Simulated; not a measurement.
# Charge state +1 of H_i (antibonding, by C) in C (Fd-3m)

How does the lattice of C (Fd-3m) respond to H_i (antibonding, by C) at charge +1, and which states lie at the filling edge? The model is a cell of 128 host atoms with 1 H put in.

Calculated with an electronic-structure code; plane-wave PAW DFT, PBEsol; relaxation and single points of a defect supercell at fixed charge in a uniform background.

## 1. Set-up

The cell holds 129 atoms: 128 C and 1 H. Its edges and angles: a = 10.353 Å, b = 10.353 Å, c = 10.353 Å, α = 60.0°, β = 60.0°, γ = 60.0°. It derives from C (space group Fd-3m). Nearest the centre at fractional (0.634, 0.455, 0.455): H129 at 0.00 Å, C85 at 1.13 Å, C84 at 1.61 Å, C78 at 1.61 Å, C86 at 1.61 Å, C109 at 1.79 Å, C115 at 1.79 Å, C117 at 1.79 Å. The cell carries charge +1.

Known beforehand: the electronic dielectric constant, 5.87, and the static one, 5.87, from a response run on this crystal (DFPT, PBEsol) at that run's own cell.

The relaxed host is scaled by +3.0 % along all axes; the dielectric constants are those of the unstrained host.

The cell's shortest repeat is 10.4 Å.

## 2. Relaxing the atoms, PBEsol

Random displacements of about 0.05 Å break the site symmetry at the start, so that the relaxation can reach a distorted minimum if there is one. Forces are taken at one point at (¼, ¼, ¼). The cell holds 1 electron fewer than the neutral one, with a uniform background that keeps it neutral on the whole.

The input, qp1.relax/input.yaml:

```yaml
crystal:
  lattice:
    - [0.0, 7.32074943, 7.32074943]
    - [7.32074943, 0.0, 7.32074943]
    - [7.32074943, 7.32074943, 0.0]
  atoms:
    - { symbol: C, position: [0.0, 0.0, 0.0] }
    - { symbol: C, position: [0.0625, 0.0625, 0.0625] }
[... 8 atom lines left out ...]
    - { symbol: C, position: [0.0, 0.25, 0.25] }
    - { symbol: C, position: [0.0625, 0.3125, 0.3125] }
    - { symbol: C, position: [0.0, 0.25, 0.5] }
[... 5 atom lines left out ...]
    - { symbol: C, position: [0.0, 0.5, 0.25] }
[... 26 atom lines left out ...]
    - { symbol: C, position: [0.3125, 0.3125, 0.5625] }
[... 1 atom line left out ...]
    - { symbol: C, position: [0.3125, 0.3125, 0.8125] }
[... 3 atom lines left out ...]
    - { symbol: C, position: [0.3125, 0.5625, 0.3125] }
    - { symbol: C, position: [0.25, 0.5, 0.5] }
    - { symbol: C, position: [0.3125, 0.5625, 0.5625] }
    - { symbol: C, position: [0.25, 0.5, 0.75] }
    - { symbol: C, position: [0.3125, 0.5625, 0.8125] }
[... 3 atom lines left out ...]
    - { symbol: C, position: [0.3125, 0.8125, 0.3125] }
    - { symbol: C, position: [0.25, 0.75, 0.5] }
    - { symbol: C, position: [0.3125, 0.8125, 0.5625] }
[... 7 atom lines left out ...]
    - { symbol: C, position: [0.5625, 0.0625, 0.5625] }
[... 1 atom line left out ...]
    - { symbol: C, position: [0.5625, 0.0625, 0.8125] }
[... 3 atom lines left out ...]
    - { symbol: C, position: [0.5625, 0.3125, 0.3125] }
    - { symbol: C, position: [0.5, 0.25, 0.5] }
    - { symbol: C, position: [0.5625, 0.3125, 0.5625] }
    - { symbol: C, position: [0.5, 0.25, 0.75] }
    - { symbol: C, position: [0.5625, 0.3125, 0.8125] }
[... 1 atom line left out ...]
    - { symbol: C, position: [0.5625, 0.5625, 0.0625] }
    - { symbol: C, position: [0.5, 0.5, 0.25] }
    - { symbol: C, position: [0.5625, 0.5625, 0.3125] }
    - { symbol: C, position: [0.5, 0.5, 0.5] }
    - { symbol: C, position: [0.5625, 0.5625, 0.5625] }
    - { symbol: C, position: [0.5, 0.5, 0.75] }
    - { symbol: C, position: [0.5625, 0.5625, 0.8125] }
[... 1 atom line left out ...]
    - { symbol: C, position: [0.5625, 0.8125, 0.0625] }
    - { symbol: C, position: [0.5, 0.75, 0.25] }
    - { symbol: C, position: [0.5625, 0.8125, 0.3125] }
    - { symbol: C, position: [0.5, 0.75, 0.5] }
[... 8 atom lines left out ...]
    - { symbol: C, position: [0.8125, 0.0625, 0.5625] }
[... 4 atom lines left out ...]
    - { symbol: C, position: [0.75, 0.25, 0.25] }
    - { symbol: C, position: [0.8125, 0.3125, 0.3125] }
    - { symbol: C, position: [0.75, 0.25, 0.5] }
    - { symbol: C, position: [0.8125, 0.3125, 0.5625] }
    - { symbol: C, position: [0.75, 0.25, 0.75] }
[... 2 atom lines left out ...]
    - { symbol: C, position: [0.8125, 0.5625, 0.0625] }
    - { symbol: C, position: [0.75, 0.5, 0.25] }
    - { symbol: C, position: [0.8125, 0.5625, 0.3125] }
    - { symbol: C, position: [0.75, 0.5, 0.5] }
    - { symbol: C, position: [0.8125, 0.5625, 0.5625] }
[... 4 atom lines left out ...]
    - { symbol: C, position: [0.75, 0.75, 0.25] }
[... 5 atom lines left out ...]
    - { symbol: H, position: [0.633796, 0.455401, 0.455401] }
  host:
    repeats: [4, 4, 4]
    atoms:
      - { symbol: C, position: [0.0, 0.0, 0.0] }
      - { symbol: C, position: [0.25, 0.25, 0.25] }
total_charge: 1
basis:
  ecutwfc: 420
  xc_grid: 2
hamiltonian:
  xc: pbesol
  pseudopotentials: { kind: paw, paw: { folder: soft_1 }, xc_functional: pbe }
kpoints:
  mp_grid: { grid: [1, 1, 1], shift: [0.25, 0.25, 0.25] }
scf:
  occupations: { method: fixed }
  max_iter: 100
output:
  forces: true
  charged_corrections:
    epsilon: 5.87
    static_epsilon: 5.87
    defect_position: [0.633796, 0.455401, 0.455401]
relax:
  f_tol: 0.02
  max_steps: 80
  random_displacement: { amplitude: 0.05, seed: 977 }
checkpoint:
  write: "../qp1.relax.run"
  compress: false
  write_wavefunctions: true
  write_every: 100000
```

On the command line:

```
dft run input.yaml --threads 4 --pin off --max-ram 7536MiB --backend cpu --events-out ev --progress --plain --runs-dir out
```

Numbers of over 12 decimals in the logs are rounded to 6 here.

What it wrote:

```text
[... repeated set-up lines and file paths are left out, and long positions are rounded to six places ...]
Engine: dft, aarch64-unknown-linux-gnu
Pseudopotentials: kind: paw
Pseudopotential: C, paw, valence charge 4, recommended cutoff 420 eV (normal), soft_1/C.paw
Pseudopotential: H, paw, valence charge 1, recommended cutoff 420 eV (normal), soft_1/H.paw
Functional definition: PBEsol
  exchange = pbesol_x
  correlation = pbesol_c
Crystal: 129 atoms, lattice volume = 784.687 Å³
Basis set: ecut = 420 eV, 15353 PW (Γ), exchange–correlation on 144×144×144 points (8 copies of the dense FFT grid, shifted against one another)
Bands: 385, of which v1, the nominal top of the filled ones, is band 256 counted from 1 (255 counted from 0)
Symmetry: 1 space group operations
k-points: 1
Non-local potential: C, projectors of the file, l = 0: 2, l = 1: 2, l = 2: 1
Non-local potential: H, projectors of the file, l = 0: 2, l = 1: 1
PAW form: soft (Blöchl's): semilocal exchange-correlation on the pseudo side does not see the compensation charge
PAW frozen core: C, regenerated for the run's functional, and the local potential with it (the file was generated under x = pbe(κ = 0.804, μ = 0.219515), c = pbe(β = 0.066725))
PAW one-centre angular grid: C, 110 points (default); XC on 64 Gauss nodes
PAW one-centre angular grid: H, 110 points (default); XC on 64 Gauss nodes
Initial density: superposition of atomic densities (chi_scale 0.1, normalization cell, long waves kept (reshape's long-wave potential 0.04 eV rms))
Initial wavefunctions: pseudopotential atomic-orbital guess
Functional: x = pbesol(κ = 0.804, μ = 0.123457), c = pbesol(β = 0.046)
SCF iter   1: F=—  HF=-31609.635055 eV  |F-HF|=—  |Δ(HF+E_count)|=         —  Δρ=1.21e-1  dr2=8.14e1  ethr=3.10e-3  ⟨swp⟩=5.0  Hψ=1301  notcnv=0  defer=125
preconditioner: auto → Resta (q_TF=auto, 2.541 Å⁻¹)  ε∞=4.4  [insulator: Δε(μ)=2.668 eV  Ē_g=16.171 eV  n_scr=228 (ndim 8)  ℏωp=30.0 eV  f_vac=0.000  ε∞_Penn≈4.4]
SCF iter   2: F=—  HF=-31588.502372 eV  |F-HF|=—  |Δ(HF+E_count)|=    2.11e1  Δρ=6.65e-2  dr2=2.51e1  ethr=3.10e-3  ⟨swp⟩=2.0  Hψ=653  notcnv=0  defer=125
SCF iter   3: F=—  HF=-31579.386816 eV  |F-HF|=—  |Δ(HF+E_count)|=    9.12e0  Δρ=5.81e-3  dr2=1.35e-1  ethr=3.10e-3  ⟨swp⟩=3.0  Hψ=523  notcnv=0  defer=125
SCF iter   4: F=—  HF=-31579.486180 eV  |F-HF|=—  |Δ(HF+E_count)|=   9.94e-2  Δρ=1.84e-3  dr2=2.11e-2  ethr=2.65e-5  ⟨swp⟩=3.0  Hψ=520  notcnv=0  defer=127
SCF iter   5: F=—  HF=-31579.488666 eV  |F-HF|=—  |Δ(HF+E_count)|=   2.49e-3  Δρ=3.20e-4  dr2=5.06e-4  ethr=4.13e-6  ⟨swp⟩=3.0  Hψ=519  notcnv=0  defer=127
SCF iter   6: F=—  HF=-31579.488268 eV  |F-HF|=—  |Δ(HF+E_count)|=   3.99e-4  Δρ=8.76e-5  dr2=4.13e-5  ethr=9.88e-8  ⟨swp⟩=2.0  Hψ=641  notcnv=0  defer=127
SCF iter   7: F=-31579.488277 eV  HF=-31579.488277 eV  |F-HF|=3.43e-7  |Δ(HF+E_count)|=   9.55e-6  Δρ=2.04e-5  dr2=2.09e-6  ethr=1.95e-9  ⟨swp⟩=4.0  Hψ=997  notcnv=0
SCF 1 converged in 7 iterations: F = -31579.488277 eV  dr2 = 2.09e-6
  greatest PAW one-centre occupation: 0.640 electrons in one spin orbital (limit 2), on the C atom at site 84 (counted from 0), in its partial waves of l = 0
relax step   1: F+E_penalty+E_count = -31579.48827680 eV  Δ(F+E_penalty+E_count) = +0.000e0 eV  max|allowed force component| = 3.587e0 eV/Å  Δτ_max = 0.0000 Å  (7 SCF iters, dr2 threshold 1.00e-5 eV, accepted)
[... the SCF cycles and remarks between the steps are left out from here to the last step ...]
relax step   2: F+E_penalty+E_count = -31584.70746818 eV  Δ(F+E_penalty+E_count) = -5.219e0 eV  max|allowed force component| = 1.918e0 eV/Å  Δτ_max = 0.0923 Å  (5 SCF iters, dr2 threshold 1.00e-4 eV, accepted)
relax step   3: F+E_penalty+E_count = -31586.26692346 eV  Δ(F+E_penalty+E_count) = -1.559e0 eV  max|allowed force component| = 7.992e-1 eV/Å  Δτ_max = 0.2000 Å  (5 SCF iters, dr2 threshold 1.00e-4 eV, accepted)
relax step   4: F+E_penalty+E_count = -31586.45301210 eV  Δ(F+E_penalty+E_count) = -1.861e-1 eV  max|allowed force component| = 8.826e-1 eV/Å  Δτ_max = 0.2000 Å  (4 SCF iters, dr2 threshold 1.00e-4 eV, accepted)
relax step   5: F+E_penalty+E_count = -31586.58623704 eV  Δ(F+E_penalty+E_count) = -1.332e-1 eV  max|allowed force component| = 1.085e0 eV/Å  Δτ_max = 0.1952 Å  (4 SCF iters, dr2 threshold 1.00e-4 eV, accepted)
relax step   6: F+E_penalty+E_count = -31586.72201122 eV  Δ(F+E_penalty+E_count) = -1.358e-1 eV  max|allowed force component| = 6.220e-1 eV/Å  Δτ_max = 0.2000 Å  (4 SCF iters, dr2 threshold 1.00e-4 eV, accepted)
relax step   7: F+E_penalty+E_count = -31586.83710727 eV  Δ(F+E_penalty+E_count) = -1.151e-1 eV  max|allowed force component| = 8.070e-1 eV/Å  Δτ_max = 0.2000 Å  (4 SCF iters, dr2 threshold 1.00e-4 eV, accepted)
relax step   8: F+E_penalty+E_count = -31586.87431464 eV  Δ(F+E_penalty+E_count) = -3.721e-2 eV  max|allowed force component| = 1.085e0 eV/Å  Δτ_max = 0.1798 Å  (4 SCF iters, dr2 threshold 1.00e-4 eV, accepted)
relax step   9: F+E_penalty+E_count = -31586.89055567 eV  Δ(F+E_penalty+E_count) = -1.624e-2 eV  max|allowed force component| = 8.047e-1 eV/Å  Δτ_max = 0.1155 Å  (5 SCF iters, dr2 threshold 1.00e-4 eV, accepted)
relax step  10: F+E_penalty+E_count = -31586.92920977 eV  Δ(F+E_penalty+E_count) = -3.865e-2 eV  max|allowed force component| = 1.531e-1 eV/Å  Δτ_max = 0.0630 Å  (4 SCF iters, dr2 threshold 1.00e-4 eV, accepted)
relax step  11: F+E_penalty+E_count = -31586.93068839 eV  Δ(F+E_penalty+E_count) = -1.479e-3 eV  max|allowed force component| = 6.863e-2 eV/Å  Δτ_max = 0.0257 Å  (4 SCF iters, dr2 threshold 1.47e-6 eV, accepted)
relax step  12: F+E_penalty+E_count = -31586.92998574 eV  Δ(F+E_penalty+E_count) = +7.027e-4 eV  max|allowed force component| = 6.631e-2 eV/Å  Δτ_max = 0.0090 Å  (5 SCF iters, rejected (line search))
SCF iter   1: F=—  HF=-31586.932370 eV  |F-HF|=—  |Δ(HF+E_count)|=         —  Δρ=2.64e-4  dr2=3.17e-4  ethr=6.44e-7  ⟨swp⟩=5.0  Hψ=728  notcnv=0  defer=127
SCF iter   2: F=—  HF=-31586.932294 eV  |F-HF|=—  |Δ(HF+E_count)|=   7.53e-5  Δρ=1.36e-4  dr2=6.97e-5  ethr=6.19e-8  ⟨swp⟩=2.0  Hψ=489  notcnv=0  defer=123
SCF iter   3: F=—  HF=-31586.931573 eV  |F-HF|=—  |Δ(HF+E_count)|=   7.21e-4  Δρ=1.79e-5  dr2=1.75e-6  ethr=1.36e-8  ⟨swp⟩=2.0  Hψ=519  notcnv=0  defer=120
SCF iter   4: F=-31586.931573 eV  HF=-31586.931573 eV  |F-HF|=5.38e-10  |Δ(HF+E_count)|=   4.19e-7  Δρ=3.19e-6  dr2=4.18e-8  ethr=1.95e-11  ⟨swp⟩=3.0  Hψ=1269  notcnv=0
SCF 13 converged in 4 iterations: F = -31586.931573 eV  dr2 = 4.18e-8
relax step  13: F+E_penalty+E_count = -31586.93157293 eV  Δ(F+E_penalty+E_count) = -8.845e-4 eV  max|allowed force component| = 9.447e-3 eV/Å  Δτ_max = 0.0044 Å  (4 SCF iters, accepted)
NSCF: frozen V_eff on 1 k-points
the band table was solved once a step of the walk had ended and its energy, with any forces and stress, was formed, with the checks that follow a solve (1834 applications of the Hamiltonian). They found nothing against the state; [...]
SCF converged after 4 iterations
Free energy (F): -31586.931573 eV
Harris-Foulkes:  -31586.931573 eV  (|F-HF|=5.38e-10)
Internal energy: -31586.931573 eV  (E = F + TS)
E sigma→0 (E₀):  -31586.931573 eV
Fermi energy:    11.808953 eV
--- Per-component energies (eV) ---
  E_band       = 1753.945108
  E_kinetic    = 11158.675966
  E_local      = -7437.603272  (includes V_loc(G=0)·N_el)
  E_nonlocal   = 2898.152897
  E_hartree    = 1748.355296
  E_xc         = -5977.339490
  E_vxc        = -7399.405075  (∫ρ·V_xc dr)
  E_paw        = -12266.327487  (= ΣΔE_a)
  E_vpaw       = -962.586797  (= ΣTr[D̂ρ^β])
  E_aug_tail   = 0.000983  (compensation charges beyond the density's cutoff)
  E_ewald      = -21713.547329
  E_core_change = 2.700862  (= ΣΔE_core)
  E_smearing   = -0.000000  (= −TS)
  E_closure    = -0.000000  (closes the sum)
  E_deformation_potential = 19.997087  (in the stress; not in F)
  Σ components = -31586.931573   (vs F -31586.931573, Δ=0.00e0)
--- Forces (eV/Å), atoms counted from 1 ---
  atom   1  C     -0.00008593    -0.00107121    -0.00061156
  atom   2  C     -0.00005062     0.00134455     0.00016250
  [... 75 atoms left out ...]
  atom  78  C     -0.00081956    -0.00208820     0.00198050
  [... 5 atoms left out ...]
  atom  84  C      0.00693864     0.00911996    -0.00632622
  atom  85  C     -0.00219670    -0.00167030    -0.00483220
  atom  86  C      0.00469864     0.00508065     0.00267198
  [... 21 atoms left out ...]
  atom 108  C      0.00040254    -0.00115786    -0.00008016
  atom 109  C      0.00082933    -0.00212283    -0.00033015
  atom 110  C     -0.00181265     0.00007631     0.00144363
  [... 4 atoms left out ...]
  atom 115  C     -0.00374025    -0.00023411     0.00460514
  [... 1 atom left out ...]
  atom 117  C     -0.00324373    -0.00198674     0.00167628
  [... 11 atoms left out ...]
  atom 129  H     -0.00288373    -0.00136907     0.00944651
  max |Σ_I F_I| component: 1.65e-5 eV/Å
--- Charged-cell corrections in eV (Makov–Payne, q = +1.000 e, ε = 5.870) ---
  F (periodic)     = -31586.931573  (uncorrected; the corrections below are reported, never added to it)
  E_corr1          = +0.384082  (monopole, q²α_M/2εL)
  F Makov-Payne    = -31586.547490  (F + E_corr1; no measured alignment; for a localised charge, not one spread in a band: unchecked)
  no potential alignment in this run, which stands beside a crystal: run the host's input off dft write-host-input, and read the two finished runs by dft place-levels (neither reads a slab, a wire or a sheet, whose cell leaves a vacuum)
--- Band table (eV) ---
  k-point 0: bands = ["-8.5391", "-7.7236", "-7.2794", "-7.2071", [... 377 left out ...] "22.2649", "22.2663", "22.3382", "22.3472"]
--- Relaxed structure (13 steps of the walk, 12 accepted, 0 SCFs on fresh bases) ---
  F+E_penalty+E_count = -31586.93157293 eV   max|allowed force component| = 9.447e-3 eV/Å
  atoms:
    - { symbol: C, position: [0.001183, -0.000892, -0.000248] }
    - { symbol: C, position: [0.063705, 0.061636, 0.062263] }
    [... 75 atoms left out ...]
    - { symbol: C, position: [0.562609, 0.308417, 0.567904] }
    [... 5 atoms left out ...]
    - { symbol: C, position: [0.575236, 0.572860, 0.276186] }
    - { symbol: C, position: [0.489010, 0.486880, 0.535525] }
    - { symbol: C, position: [0.562023, 0.559837, 0.571806] }
    [... 21 atoms left out ...]
    - { symbol: C, position: [0.813209, 0.312147, 0.311286] }
    - { symbol: C, position: [0.750812, 0.250169, 0.500029] }
    - { symbol: C, position: [0.813675, 0.311465, 0.562911] }
    [... 4 atoms left out ...]
    - { symbol: C, position: [0.755586, 0.500369, 0.241826] }
    [... 1 atom left out ...]
    - { symbol: C, position: [0.750552, 0.498067, 0.501160] }
    [... 11 atoms left out ...]
    - { symbol: H, position: [0.547627, 0.554736, 0.406501] }
```

Run time: 2.9 min. Hardware: 4 threads of Arm Neoverse V1, shared host; peak memory 2 GiB; 11 min of CPU time.

The steps of the relaxation:

```tsv
step	energy less that of the first step (eV)	largest force component (eV/Å)
1	0.0000	3.5868
2	-5.2192	1.9177
3	-6.7786	0.7992
4	-6.9647	0.8826
5	-7.0980	1.0853
6	-7.2337	0.6220
7	-7.3488	0.8070
8	-7.3860	1.0846
9	-7.4023	0.8047
10	-7.4409	0.1531
11	-7.4424	0.0686
12	-7.4417	0.0663
13	-7.4433	0.0094
```

Relaxation step 12 was tried and not accepted.

The atoms that moved most (Å, from the sites as typed, ahead of the random displacement, the mean shift of all atoms taken out):

```tsv
atom	dx	dy	dz	length
H129	0.374	-0.989	0.093	1.061
C85	0.169	0.180	-0.180	0.305
C84	-0.185	-0.172	0.166	0.303
C86	0.053	0.065	-0.026	0.088
C91	-0.031	-0.045	0.044	0.071
C115	-0.052	-0.019	0.040	0.069
C87	0.035	0.046	-0.021	0.061
C54	0.032	0.027	-0.036	0.055
```

The largest force component ends at 0.0094 eV/Å, within the tolerance of 0.02 eV/Å. The energy fell by 7.44 eV, counted from the randomly displaced start.

Neighbours of H129 at the end:

```tsv
atom	distance (Å)
C85	1.150
C84	1.163
C86	1.819
C91	1.925
C115	1.984
C54	2.165
C78	2.219
C83	2.310
```

Among the bonds that opened: C84–C85 1.58 to 2.19 Å.

Among the atoms that came to bonding distance: C84–H129 1.16 Å (from 1.61).

(Continued in part 2 of 2.)

[Logs are printed without paths, hosts, clocks, repeated set-up lines and the standing remarks that a program may print on its own settings, such as how far it seeks lower states.]

[Hosts, paths, dates, database ids (printed as entryN), source tags and the programs' standing remarks are cut or masked in the printed files.]

[A defect's name tells the site on which it was built; relaxed atoms can leave that site.]

[For some hosts the program warned that the k-mesh of the response run may be too coarse for force constants and the static dielectric constant; such warnings are not shown here.]
